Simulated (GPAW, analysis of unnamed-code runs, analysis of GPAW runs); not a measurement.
## Be on a Cd site in CdTe: local vibrational mode against experiment (GPAW)

Subject: Be on a Cd site in CdTe. Wanted: its local vibrational mode, in one set-up (PBE, plane waves 500 eV, 32-site cell, PBE lattice, k: 2x2x2 shifted). The model is a cell of 32 host atoms with 1 Cd taken out and 1 Be put in. The frequencies come from force constants among the defect atom and its neighbours, with the masses of the isotopes named. A local or semilocal functional is the cheapest first rung.

What was measured. Threefold local mode of Be: 390 cm⁻¹ at 300 K, by near-resonant Raman scattering (“Vibrational and mechanical properties of the highly mismatched (Cd,Be)Te semiconductor alloy : Experiment and ab initio calculations”, 2023, arxiv:2303.01780). The calculation is set beside it at the end.

Program: GPAW 26.7.0. Level of theory: GPAW plane-wave PAW DFT, PBE; relaxation of all atoms of a defect supercell. Results are calculated unless marked as measured.

## Step 1: The starting structure

The cell holds 32 atoms: 15 Cd, 1 Be and 16 Te. Cell: a = 11.430 Å, b = 11.430 Å, c = 11.430 Å, α = 109.5°, β = 109.5°, γ = 109.5°. It derives from CdTe (space group F-43m). Nearest the centre at fractional (0.250, 0.500, 0.250): Be7 at 0.00 Å, Te28 at 2.86 Å, Te23 at 2.86 Å, Te19 at 2.86 Å, Te22 at 2.86 Å, Cd1 at 4.67 Å, Cd3 at 4.67 Å, Cd2 at 4.67 Å.

The host's primitive cell comes from a first run (GPAW plane-wave PAW DFT, PBE; relaxation of cell and atoms of a defect-free cell): vectors of 4.666, 4.666 and 4.666 Å. That is 35.92 Å³ an atom, 5.6 % over the diffraction cell's volume. The supercell is built on it.

## Step 2: Relaxation, charge 0

Every later number rests on the structure around the defect, so the atoms are relaxed at the host's lattice first.

run.py

```python
import numpy as np
from ase.io import read, write
from ase.parallel import parprint, world
from gpaw import GPAW, PW
from ase.optimize import BFGS

atoms = read('POSCAR')
calc = GPAW(mode=PW(500),
            xc='PBE',
            kpts={'size': (2, 2, 2), 'gamma': False},
            occupations={'name': 'fermi-dirac', 'width': 0.01},
            nbands=147,
            convergence={'density': 1e-05, 'forces': 0.001},
            maxiter=150,
            symmetry={'point_group': False},
            txt='gpaw.txt')
atoms.calc = calc
opt = BFGS(atoms, trajectory='relax.traj', logfile='-')
done = opt.run(fmax=0.01, steps=80)
parprint('Converged:', done)
energy = atoms.get_potential_energy()
forces = atoms.get_forces()
parprint(f'Energy: {energy:.6f} eV, largest force {np.linalg.norm(forces, axis=1).max():.4f} eV/A')
calc.write('gs.gpw')
write('final.xyz', atoms)
for s in range(calc.get_number_of_spins()):
    parprint('Levels (eV), spin', s, calc.get_eigenvalues(kpt=0, spin=s)[-16:].round(3))
```

POSCAR

```
Cd Be Cd Te
 1.0000000000000000
    -6.5990413770391516    6.5990413770391507   -6.5990413770391507
     6.5990413770391507    6.5990413770391507    6.5990413770391507
     6.5990413770391507   -6.5990413770391516   -6.5990413770391516
 Cd  Be  Cd  Te 
   6   1   9  16
Direct
 -0.0000000000000000  0.0000000000000000 -0.0000000000000000
 -0.0000000000000000  0.2500000000000001  0.7499999999999999
 -0.0000000000000001  0.5000000000000000  0.4999999999999999
 -0.0000000000000000  0.7500000000000000  0.2499999999999999
  0.2499999999999999  0.0000000000000000  0.7499999999999999
  0.2499999999999999  0.2500000000000000  0.4999999999999999
  0.2500000000000001  0.5000000000000001  0.2500000000000000
  0.2500000000000000  0.7500000000000000 -0.0000000000000000
  0.5000000000000002  0.0000000000000000  0.5000000000000001
  0.5000000000000001  0.2500000000000001  0.2500000000000001
  0.5000000000000001  0.5000000000000001  0.0000000000000000
  0.4999999999999999  0.7500000000000000  0.7499999999999999
  0.7500000000000001  0.0000000000000000  0.2500000000000001
  0.7500000000000000  0.2500000000000000  0.0000000000000000
  0.7500000000000000  0.5000000000000001  0.7499999999999999
  0.7500000000000001  0.7500000000000001  0.4999999999999999
  0.0000000000000000 -0.0000000004211768  0.7500000000000000
  0.0000000000000000  0.2499999995788232  0.5000000000000000
  0.0000000000000001  0.4999999995788232  0.2500000000000001
  0.0000000000000000  0.7499999995788232 -0.0000000000000000
  0.2499999999999999 -0.0000000004211769  0.4999999999999999
  0.2500000000000000  0.2499999995788232  0.2500000000000000
  0.2500000000000001  0.4999999995788232 -0.0000000000000000
  0.2500000000000001  0.7499999995788232  0.7500000000000000
  0.5000000000000000 -0.0000000004211768  0.2500000000000001
  0.5000000000000001  0.2499999995788232  0.0000000000000000
  0.5000000000000000  0.4999999995788232  0.7500000000000000
  0.5000000000000001  0.7499999995788232  0.5000000000000000
  0.7500000000000000 -0.0000000004211768 -0.0000000000000000
  0.7500000000000000  0.2499999995788232  0.7500000000000000
  0.7500000000000000  0.4999999995788232  0.5000000000000000
  0.7500000000000001  0.7499999995788232  0.2500000000000000
```

Run with:

```
$ OMP_NUM_THREADS=1 mpirun -n 4 gpaw python run.py > stdout
```

What it wrote:

```text
__  _  _
 | _ |_)|_||  |
 |__||  | ||/\| - 26.7.0

Input parameters:
  mode=PW(ecut=500.0),
  convergence={'density': 1e-05, 'forces': 0.001},
  kpts=MonkhorstPack(size=(2, 2, 2), gamma=False),
  maxiter=150,
  nbands=147,
  occupations=Occupations(name='fermi-dirac', width=0.01),
  symmetry=Symmetry(point_group=False),
  xc=XC(name='PBE')

Diagonalizing LCAO Hamiltonian
Converting LCAO to pw mode

                                      Te
                                   Cd

                                         Cd
                              Te
                           Cd
                                Te  Te
                                 Be
                      Te              Te
                   Cd Cd           Cd  Cd
                            Te              Te
                         Cd              Cd
             Te               Te Te
                              Cd
                   Te               Te
                Cd               Cd Cd
                         Te
                      Cd
                            Te Te
                            Cd

Atoms  # Å, Bohr magnetons
|    | symbol |         x |         y |         z |    initial magnetic moments |
|----|--------|-----------|-----------|-----------|-----------------------------|
|  0 |     Cd |  0.000000 |  0.000000 |  0.000000 | ( 0.0000,  0.0000,  0.0000) |
|  1 |     Cd |  6.599041 | -3.299521 | -3.299521 | ( 0.0000,  0.0000,  0.0000) |
|  2 |     Cd |  6.599041 | -0.000000 |  0.000000 | ( 0.0000,  0.0000,  0.0000) |
|  3 |     Cd |  6.599041 |  3.299521 |  3.299521 | ( 0.0000,  0.0000,  0.0000) |
|  4 |     Cd |  3.299521 | -3.299521 | -6.599041 | ( 0.0000,  0.0000,  0.0000) |
|  5 |     Cd |  3.299521 | -0.000000 | -3.299521 | ( 0.0000,  0.0000,  0.0000) |
|  6 |     Be |  3.299521 |  3.299521 | -0.000000 | ( 0.0000,  0.0000,  0.0000) |
|  7 |     Cd |  3.299521 |  6.599041 |  3.299521 | ( 0.0000,  0.0000,  0.0000) |
|  8 |     Cd | -0.000000 |  0.000000 | -6.599041 | ( 0.0000,  0.0000,  0.0000) |
|  9 |     Cd |  0.000000 |  3.299521 | -3.299521 | ( 0.0000,  0.0000,  0.0000) |
| 10 |     Cd | -0.000000 |  6.599041 | -0.000000 | ( 0.0000,  0.0000,  0.0000) |
| 11 |     Cd |  6.599041 |  3.299521 | -3.299521 | ( 0.0000,  0.0000,  0.0000) |
| 12 |     Cd | -3.299521 |  3.299521 | -6.599041 | ( 0.0000,  0.0000,  0.0000) |
| 13 |     Cd | -3.299521 |  6.599041 | -3.299521 | ( 0.0000,  0.0000,  0.0000) |
| 14 |     Cd |  3.299521 |  3.299521 | -6.599041 | ( 0.0000,  0.0000,  0.0000) |
| 15 |     Cd |  3.299521 |  6.599041 | -3.299521 | ( 0.0000,  0.0000,  0.0000) |
| 16 |     Te |  4.949281 | -4.949281 | -4.949281 | ( 0.0000,  0.0000,  0.0000) |
| 17 |     Te |  4.949281 | -1.649760 | -1.649760 | ( 0.0000,  0.0000,  0.0000) |
| 18 |     Te |  4.949281 |  1.649760 |  1.649760 | ( 0.0000,  0.0000,  0.0000) |
| 19 |     Te |  4.949281 |  4.949281 |  4.949281 | ( 0.0000,  0.0000,  0.0000) |
| 20 |     Te |  1.649760 | -1.649760 | -4.949281 | ( 0.0000,  0.0000,  0.0000) |
| 21 |     Te |  1.649760 |  1.649760 | -1.649760 | ( 0.0000,  0.0000,  0.0000) |
| 22 |     Te |  1.649760 |  4.949281 |  1.649760 | ( 0.0000,  0.0000,  0.0000) |
| 23 |     Te |  8.248802 |  1.649760 | -1.649760 | ( 0.0000,  0.0000,  0.0000) |
| 24 |     Te | -1.649760 |  1.649760 | -4.949281 | ( 0.0000,  0.0000,  0.0000) |
| 25 |     Te | -1.649760 |  4.949281 | -1.649760 | ( 0.0000,  0.0000,  0.0000) |
| 26 |     Te |  4.949281 |  1.649760 | -4.949281 | ( 0.0000,  0.0000,  0.0000) |
| 27 |     Te |  4.949281 |  4.949281 | -1.649760 | ( 0.0000,  0.0000,  0.0000) |
| 28 |     Te | -4.949281 |  4.949281 | -4.949281 | ( 0.0000,  0.0000,  0.0000) |
| 29 |     Te |  1.649760 |  1.649760 | -8.248802 | ( 0.0000,  0.0000,  0.0000) |
| 30 |     Te |  1.649760 |  4.949281 | -4.949281 | ( 0.0000,  0.0000,  0.0000) |
| 31 |     Te |  1.649760 |  8.248802 | -1.649760 | ( 0.0000,  0.0000,  0.0000) |

Unit cell  # Å
| periodic |         x |         y |         z |   lengths |     angles |
|----------|-----------|-----------|-----------|-----------|------------|
|      yes | -6.599041 |  6.599041 | -6.599041 | 11.429875 | 109.471221 |
|      yes |  6.599041 |  6.599041 |  6.599041 | 11.429875 | 109.471221 |
|      yes |  6.599041 | -6.599041 | -6.599041 | 11.429875 | 109.471221 |

Number of symmetries: 1
Symmetry operations  # r_c * U_cc + t_c -> r_c
|   | kind |            matrix            |
|---|------|------------------------------|
| 0 |  E   |  1, 0, 0,  0, 1, 0,  0, 0, 1 |

BZ-sampling:
  Number of BZ points: 8
  Number of IBZ points: 4

  Monkhorst-Pack size: [2, 2, 2]
  Monkhorst-Pack shift: [0, 0, 0]

K-points  # in reciprocal-cell coordinates
|   |                                coordinates |     weight |
|---|--------------------------------------------|------------|
| 0 | (  0.25000000,  -0.25000000,  -0.25000000) | 0.25000000 |
| 1 | (  0.25000000,  -0.25000000,   0.25000000) | 0.25000000 |
| 2 | (  0.25000000,   0.25000000,  -0.25000000) | 0.25000000 |
| 3 | (  0.25000000,   0.25000000,   0.25000000) | 0.25000000 |

Plane wave coefficients: 29240
Cutoff: 500.0 eV

Spin-components: 1 (collinear spins)
Bands:           147
Projectors:      173
Spin-degeneracy: 2
Datatype:        complex128

Density:
  Valence electrons: 278.0
  Components: 1
  Grid points: [60 60 60]
  Charge: 0.0  # |e|

Potential:
  Grid points: [60 60 60]

species:
  Cd:
    name:    Cadmium
    Z:       48.0
    valence: 12
    core:    36
    charge:  0.0  # [|e|]
    compensation charges:
      type: gauss
      rc: 0.38  # [Å]
      lmax: 2
    cutoffs:
      filter: 2.12  # [Å]
      core: 2.62  # [Å]
    projectors
    | kind |    occ | energy [eV] | rcut [Å] |
    |------|--------|-------------|----------|
    |   5s |  2.000 |      -5.655 |    1.191 |
    |   5p |  0.000 |      -1.186 |    1.228 |
    |   4d | 10.000 |     -11.739 |    1.164 |
    |    s |        |      21.556 |    1.191 |
    |    p |        |      26.026 |    1.228 |
    |    d |        |      15.473 |    1.164 |

    Using partial waves for Cd as LCAO basis

  Be:
    name:    Beryllium
    Z:       4.0
    valence: 2
    core:    2
    charge:  0.0  # [|e|]
    compensation charges:
      type: gauss
      rc: 0.25  # [Å]
      lmax: 2
    cutoffs:
      filter: 1.42  # [Å]
      core: 1.77  # [Å]
    projectors
    | kind |    occ | energy [eV] | rcut [Å] |
    |------|--------|-------------|----------|
    |   2s |  2.000 |      -5.610 |    0.794 |
    |   2p |  0.000 |      -2.018 |    0.794 |
    |    s |        |      21.602 |    0.794 |

[...]
Unit cell  # Å
| periodic |         x |         y |         z |   lengths |     angles |
|----------|-----------|-----------|-----------|-----------|------------|
|      yes | -6.599041 |  6.599041 | -6.599041 | 11.429875 | 109.471221 |
|      yes |  6.599041 |  6.599041 |  6.599041 | 11.429875 | 109.471221 |
|      yes |  6.599041 | -6.599041 | -6.599041 | 11.429875 | 109.471221 |

Initialization done in: 4.019 s

convergence criteria:
- Maximum integral of absolute [dens]ity change: 1e-05 electrons / valence electron
- Maximum change in the atomic [forces] across last 2 cycles: 0.001 eV/Ang OR
Maximum error relative to the maximum force is below inf
- Maximum [total energy] change in last 3 cyles: 0.0005 eV / valence electron
- Maximum integral of absolute [eigenst]ate change: 4e-08 eV^2 / valence electron
maximum number of iterations: 150

SCF iterations
|iter     | |      energy | eigst |  dens |force |
|---------|-|-------------|-------|-------|------|
|iter:   1| |  -83.330934c| -5.37 |       |      |
|iter:   2| |  -83.330928c| -6.97 | -4.06 |      |
|iter:   3| |  -83.330912c| -6.66 | -4.11 |      |
|iter:   4| |  -83.330911c| -7.28 | -4.55 |      |
|iter:   5| |  -83.330911c| -8.17c| -4.87 |      |
|iter:   6| |  -83.330911c| -8.36c| -5.18c|-2.06 |
|iter:   7| |  -83.330911c| -8.78c| -5.80c|-3.72c|

Converged in 7 steps
SCF loop duration: 90.695 s (12.956 s/step)
Energy contributions relative to reference atoms: (reference = -5239645.894961)

Energy contributions:
  Kinetic:         218.718291
  Coulomb:        -208.572072
  Zero:              4.195082
  External:          0.000000
  Xc:              -97.672212
  Entropy:          -0.000000
  Spinorbit:         0.000000
  ----------------------------
  Free energy:     -83.330911
  Extrapolated:    -83.330911

dipole moment: (43.434762, 43.434762, 305.635090)  # |e|*Ang

Fermi level: 3.698
Eigenvalues  # (at kpt = [0.250, -0.250, -0.250])
| band index |      eig [eV] | occ [0-2] |
|------------|---------------|-----------|
[...]
|        ... |               |           |
[...]
Gap: 2.157 eV
Transition (v -> c):
  (s=0, k=2, n=138, [0.25, 0.25, -0.25]) -> (s=0, k=3, n=139, [0.25, 0.25, 0.25])
Direct/indirect transitions are different
Direct gap: 2.162 eV
Transition at: (s=0, k=0, n=138, [0.25, -0.25, -0.25])

Forces  # eV/Ang
|        x |        y |        z |
|----------|----------|----------|
[...]
Te
                                   Cd

                                        Cd
                              Te
                           Cd
                                Te Te
                                 Be
                      Te             Te
                   Cd  Cd          Cd Cd
                            Te              Te
                         Cd             Cd
             Te               Te  Te
                               Cd
                    Te              Te
                 Cd              Cd  Cd
                         Te
                      Cd
                           Te  Te
                            Cd

Atoms  # Å, Bohr magnetons
|    | symbol |         x |         y |         z |    initial magnetic moments |
|----|--------|-----------|-----------|-----------|-----------------------------|
[...]
|  6 |     Be |  3.299524 |  3.299524 | -0.000002 | ( 0.0000,  0.0000,  0.0000) |
[...]
|  8 |     Cd | -0.066493 | -0.066493 | -6.588462 | ( 0.0000,  0.0000,  0.0000) |
|  9 |     Cd |  0.066483 |  3.310089 | -3.233031 | ( 0.0000,  0.0000,  0.0000) |
| 10 |     Cd |  0.066485 |  6.532550 | -0.010569 | ( 0.0000,  0.0000,  0.0000) |
| 11 |     Cd |  6.532551 |  3.288942 | -3.233029 | ( 0.0000,  0.0000,  0.0000) |
| 12 |     Cd | -3.299523 |  3.299518 | -6.599040 | ( 0.0000,  0.0000,  0.0000) |
| 13 |     Cd | -3.310090 |  6.665527 | -3.366007 | ( 0.0000,  0.0000,  0.0000) |
| 14 |     Cd |  3.299518 |  3.299518 | -6.599037 | ( 0.0000,  0.0000,  0.0000) |
| 15 |     Cd |  3.288942 |  6.532551 | -3.233029 | ( 0.0000,  0.0000,  0.0000) |
[...]
| 24 |     Te | -1.619276 |  1.668491 | -4.918796 | ( 0.0000,  0.0000,  0.0000) |
| 25 |     Te | -1.668488 |  4.979766 | -1.680245 | ( 0.0000,  0.0000,  0.0000) |
| 26 |     Te |  4.979767 |  1.619274 | -4.968012 | ( 0.0000,  0.0000,  0.0000) |
| 27 |     Te |  4.766197 |  4.766197 | -1.466678 | ( 0.0000,  0.0000,  0.0000) |
| 28 |     Te | -4.979766 |  4.930552 | -4.918796 | ( 0.0000,  0.0000,  0.0000) |
| 29 |     Te |  1.619275 |  1.619275 | -8.230073 | ( 0.0000,  0.0000,  0.0000) |
| 30 |     Te |  1.619274 |  4.979767 | -4.968012 | ( 0.0000,  0.0000,  0.0000) |
| 31 |     Te |  1.619275 |  8.267532 | -1.680245 | ( 0.0000,  0.0000,  0.0000) |

Unit cell  # Å
| periodic |         x |         y |         z |   lengths |     angles |
|----------|-----------|-----------|-----------|-----------|------------|
|      yes | -6.599041 |  6.599041 | -6.599041 | 11.429875 | 109.471221 |
|      yes |  6.599041 |  6.599041 |  6.599041 | 11.429875 | 109.471221 |
|      yes |  6.599041 | -6.599041 | -6.599041 | 11.429875 | 109.471221 |

Initialization done in: 4.010 s

convergence criteria:
- Maximum integral of absolute [dens]ity change: 1e-05 electrons / valence electron
- Maximum change in the atomic [forces] across last 2 cycles: 0.001 eV/Ang OR
Maximum error relative to the maximum force is below inf
- Maximum [total energy] change in last 3 cyles: 0.0005 eV / valence electron
- Maximum integral of absolute [eigenst]ate change: 4e-08 eV^2 / valence electron
maximum number of iterations: 150

SCF iterations
|iter     | |      energy | eigst |  dens |force |
|---------|-|-------------|-------|-------|------|
|iter:   1| |  -83.330964c| -6.07 |       |      |
|iter:   2| |  -83.330962c| -7.55c| -4.24 |      |
|iter:   3| |  -83.330957c| -6.96 | -4.31 |      |
|iter:   4| |  -83.330957c| -7.60c| -4.85 |      |
|iter:   5| |  -83.330957c| -8.06c| -5.14c|-2.51 |
|iter:   6| |  -83.330957c| -8.30c| -5.58c|-3.32c|

Converged in 6 steps
SCF loop duration: 77.359 s (12.893 s/step)
Energy contributions relative to reference atoms: (reference = -5239645.894961)

Energy contributions:
  Kinetic:         218.728198
  Coulomb:        -208.579614
  Zero:              4.195006
  External:          0.000000
  Xc:              -97.674547
  Entropy:          -0.000000
  Spinorbit:         0.000000
  ----------------------------
  Free energy:     -83.330957
  Extrapolated:    -83.330957

dipole moment: (43.434930, 43.434930, 305.598967)  # |e|*Ang

Fermi level: 3.698
Eigenvalues  # (at kpt = [0.250, -0.250, -0.250])
| band index |      eig [eV] | occ [0-2] |
|------------|---------------|-----------|
[...]
|        ... |               |           |
[...]
|        139 |         4.876 |     0.000 |
|        140 |         5.280 |     0.000 |
|        141 |         5.424 |     0.000 |
|        142 |         5.424 |     0.000 |
|        143 |         5.441 |     0.000 |
|        144 |         5.651 |     0.000 |
|        145 |         5.889 |     0.000 |
|        146 |         5.889 |     0.000 |

Gap: 2.157 eV
Transition (v -> c):
  (s=0, k=0, n=138, [0.25, -0.25, -0.25]) -> (s=0, k=3, n=139, [0.25, 0.25, 0.25])
Direct/indirect transitions are different
Direct gap: 2.162 eV
Transition at: (s=0, k=0, n=138, [0.25, -0.25, -0.25])

Forces  # eV/Ang
|        x |        y |        z |
|----------|----------|----------|
[...]
| -0.00549 | -0.00001 | -0.00549 |  # Te  24
|  0.00000 | -0.00549 |  0.00549 |  # Te  25
| -0.00550 |  0.00550 |  0.00001 |  # Te  26
|  0.00303 |  0.00303 | -0.00302 |  # Te  27
|  0.00549 |  0.00000 | -0.00549 |  # Te  28
|  0.00549 |  0.00549 |  0.00000 |  # Te  29
|  0.00550 | -0.00550 |  0.00001 |  # Te  30
|  0.00549 | -0.00001 |  0.00549 |  # Te  31

# Writing to gs.gpw (mode='')
```

Elapsed: 48 min, on 4 MPI ranks of Arm Neoverse V1, shared host; peak memory 3.5 GiB; 3.2 h of CPU time.

[end of part 1 of 2]

[Logs are printed without paths, hosts, clocks, repeated set-up lines and the standing remarks that a program may print on its own settings, such as how far it seeks lower states.]

[Hosts, paths, dates, database ids (printed as entryN), source tags and the programs' standing remarks are cut or masked in the printed files.]

[For some hosts the program warned that the k-mesh of the response run may be too coarse for force constants and the static dielectric constant; such warnings are not shown here.]
